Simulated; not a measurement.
## BaF2 (Fm-3m): how ε∞ follows the gap

The empty bands of BaF2 (Fm-3m) are shifted up rigidly by Δ, and ε∞ is computed for each shift.

Symmetry: Fm-3m, No. 225, cubic system. The conventional cell has a = 6.200 Å, b = 6.200 Å, c = 6.200 Å, α = 90.00°, β = 90.00°, γ = 90.00°. Ba on site a has 8 F at 2.68 Å as nearest neighbours. Around F on site c lie 4 Ba at 2.68 Å.

Method: PBE, independent particles, k-mesh 6×6×6 with interpolation inside its cells, Gaussian parameter 0.1 eV.

Launch of the response step: `dft run input.yaml --threads 4 --pin off --max-ram 8192MiB --backend cpu --events-out ev --progress --plain --runs-dir out`. The series took 22 s in all, on 4 threads of Intel(R) Xeon(R) 6975P-C (Granite Rapids) (shared host).

```
Δ (eV)     ε∞
  0.00  2.517
  0.40  2.472
  0.80  2.431
  1.20  2.392
  1.60      ?
  2.00  2.321
```

With one effective transition at E₀ and fixed dipole strength, ε∞ − 1 = A/(E₀ + Δ), so 1/(ε∞ − 1) is linear in Δ.

Working, on the rows shown:

| x = Δ (eV) | y = 1/(ε∞ − 1) |
| --- | --- |
| 0 | 0.659196 |
| 0.4 | 0.679348 |
| 0.8 | 0.698812 |
| 1.2 | 0.718391 |
| 2 | 0.757002 |

Means: x̄ = 0.88, ȳ = 0.70255. Σ(x − x̄)(y − ȳ) = 0.1156, Σ(x − x̄)² = 2.368. Slope = 0.1156 / 2.368 = 0.04884; intercept = ȳ − slope · x̄ = 0.65957. Turned back into ε∞, the line misses the rows shown by at most 0.00087.

**Question.** What does the fit predict for the withheld row, and how well does it do?

**Answer.** At x = 1.6 the line gives y = 0.73771, that is 2.356. The run gave 2.355, so the interpolation is off by 0.00054, 0.3 % of the range in the table.

Refitted with all rows, the slope is 0.0489 and the intercept 0.65956. These give E₀ = intercept/slope = 13.5 eV, far above the least direct gap of 6.93 eV: most of the screening comes from transitions well over the edge. Over the first step ε∞ falls by 4 % per eV. Excitons are left out and so are local fields; PBE gaps are as a rule too small. Spin-orbit coupling is left out.

[Logs are printed without paths, hosts, clocks, repeated set-up lines and the standing remarks that a program may print on its own settings, such as how far it seeks lower states.]
